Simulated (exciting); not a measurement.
Consider MgF2, space group Pnnm.

```
Mg F
1.0
     4.64398    0.00000    0.00000
     0.00000    4.73495    0.00000
     0.00000    0.00000    3.09233
Mg F
2 4
Direct
  0.00000 0.00000 0.00000
  0.50000 0.50000 0.50000
  0.71417 0.67982 0.00000
  0.28583 0.32018 0.00000
  0.21417 0.82018 0.50000
  0.78583 0.17982 0.50000
```

Absorber: atom 3, with nearest neighbours 3 Mg at 2.02 Å and 1 F at 2.62 Å (site symmetry m). Method: exciting, all-electron LAPW+lo, LDA, exchange and screened direct term (singlet BSE), 3×3×5 shifted k points, 25 conduction bands, |G+q| up to 3 bohr⁻¹, full RPA screening with nempty = 50, Lorentzian half width 0.45 eV.

What does the F K spectrum look like, and is there a bound core exciton?

Bound core exciton? Yes on this mesh: the first bright state (over 5 % of the brightest) lies at -0.75 eV from the Kohn–Sham onset and at -1.16 eV from the lowest bare transition of its own mesh; weaker or dark states reach down to -1.94 eV. Maxima (height): 0.2 eV (1.00), 1.3 eV (0.91), 4.6 eV (0.57) and 16.1 eV (0.23).

Energy from the Kohn–Sham onset, core level to the lowest empty state found on the meshes used; Im ε in relative units:

```
E (eV)  Im ε
  -4.5  0.02
  -4.0  0.03
  -3.5  0.04
  -3.0  0.05
  -2.5  0.07
  -2.0  0.10
  -1.5  0.16
  -1.0  0.34
  -0.5  0.68
   0.0  0.96
   0.5  0.95
   1.0  0.84
   1.5  0.89
   2.0  0.77
   2.5  0.76
   3.0  0.68
   3.5  0.60
   4.0  0.53
   4.5  0.56
   5.0  0.52
   5.5  0.45
   6.0  0.34
   6.5  0.24
   7.0  0.20
   7.5  0.20
   8.0  0.20
   8.5  0.18
   9.0  0.15
   9.5  0.12
  10.0  0.12
  10.5  0.12
  11.0  0.13
  11.5  0.13
  12.0  0.11
  12.5  0.10
  13.0  0.10
  13.5  0.11
  14.0  0.14
  14.5  0.17
  15.0  0.18
  15.5  0.20
  16.0  0.23
  16.5  0.21
  17.0  0.18
  17.5  0.18
  18.0  0.18
  18.5  0.17
  19.0  0.17
```

Binding energies aren't converged on 45 k points, and fine structure above the first lines is partly noise of the mesh. The kernel cutoff is low for a compact core orbital, so the effect of exchange is a lower bound. The zero comes from the unshifted 4×3×5 ground-state mesh; it is exact only where the band minimum lies on that mesh. The structure is a Materials Project entry, computed there, and may be a hypothetical form.

Measured cost of this study's runs, whether or not they are used above (exciting, LDA, LAPW, MgF2, 6 atoms), all on 2 MPI ranks of Arm Neoverse V1, shared host:

| run | k-mesh | empty bands | runs | wall time |
| --- | --- | --- | --- | --- |
| SCF | 4×3×5 | – | 2 | 1.9 to 2.3 min each |
| core-level BSE | 3×3×5 | 25 | 1 | 20 min |

Each time is that of one step. Some steps read the files of earlier runs, which need not all be listed here.

[Banner, clock and machine lines of the logs are left out without a mark of their own.]

[Logs are printed without paths, hosts, clocks, repeated set-up lines and the standing remarks that a program may print on its own settings, such as how far it seeks lower states.]

[Hosts, paths, dates, database ids (printed as entryN), source tags and the programs' standing remarks are cut or masked in the printed files.]
